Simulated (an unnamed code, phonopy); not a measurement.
## KBr: zero-point energy against volume, fitted and tested on a withheld row

System: KBr, 1 K and 1 Br in the cell, space group Fm-3m. From the study “Grüneisen parameters and expansion of KBr (Fm-3m)”.

Method: DFT PBE, scalar-relativistic, plane waves, PAW (unnamed code). Settings shared by all rows: cutoff 420 eV.

The table, with one value held back:

| volume (Å³/atom) | zero-point energy (meV/atom) |
| --- | --- |
| 36.558 | 16.157 |
| 37.123 | 15.734 |
| 37.688 | 15.322 |
| 38.254 | 14.920 |
| 38.819 | 14.528 |
| 39.573 | ? |

Q: Fit the rows given and predict the zero-point energy at volume = 39.573 Å³/atom.

**Law.** The zero-point energy is half the sum of ħω, so with a mean Grüneisen parameter its logarithm is a straight line in u = ln(V/38.254). In symbols, ln E_zp = c0 + c1 u, with zero-point energy in meV/atom.

**Fit.** Least squares on 5 rows: the means are -0.0151206 for u and 2.72926 for ln E_zp; the sums about the means are Sxx = 0.0022511 and Sxy = -0.00398631. So c1 = Sxy/Sxx = -1.77083 and c0 = 2.72926 − c1 × (-0.0151206) = 2.70248.

| volume (Å³/atom) | u | ln E_zp | computed | fit | computed − fit |
| --- | --- | --- | --- | --- | --- |
| 36.558 | -0.045348 | 2.7824 | 16.157 | 16.1640 | -0.0070 |
| 37.123 | -0.030011 | 2.7558 | 15.734 | 15.7309 | 0.0031 |
| 37.688 | -0.014906 | 2.7293 | 15.322 | 15.3157 | 0.0063 |
| 38.254 | 0 | 2.7027 | 14.920 | 14.9167 | 0.0033 |
| 38.819 | 0.014662 | 2.6761 | 14.528 | 14.5344 | -0.0064 |

The slope gives a mean γ = −c1 = 1.77, weighted by frequency.

**Prediction.** At volume = 39.573 Å³/atom, u = 0.033899, the fit gives ln E_zp = 2.6425, so the law predicts 14.0476 meV/atom. The computed value is 14.019 meV/atom, 0.0286 below the prediction (0.2 % of it). The row lies beyond the fitted rows, so this is an extrapolation.

So the prediction fails: the law follows the fitted rows but not this one.

Wall times in the study that this comes from, which may hold more runs than are used here (unnamed code, PBE, KBr, 2 atoms, cutoff 420 eV), all on 2 threads of Arm Neoverse V2, shared host:

| run | k-mesh | q-mesh | runs | wall time |
| --- | --- | --- | --- | --- |
| SCF | 6×6×6 | – | 1 | 0.98 s |
| cell relaxation | 6×6×6 | – | 1 | 2.1 s |
| cell relaxation | 8×8×8 | – | 1 | 3.3 s |
| DFPT phonons | 8×8×8 | 4×4×4 | 6 | 2.6 to 3 min each |
| SCF | 8×8×8 | – | 5 | 0.8 to 0.96 s each |

[Hosts, paths, dates, database ids (printed as entryN), source tags and the programs' standing remarks are cut or masked in the printed files.]

[A step with changed settings may run another functional than the one named; its input shows which.]
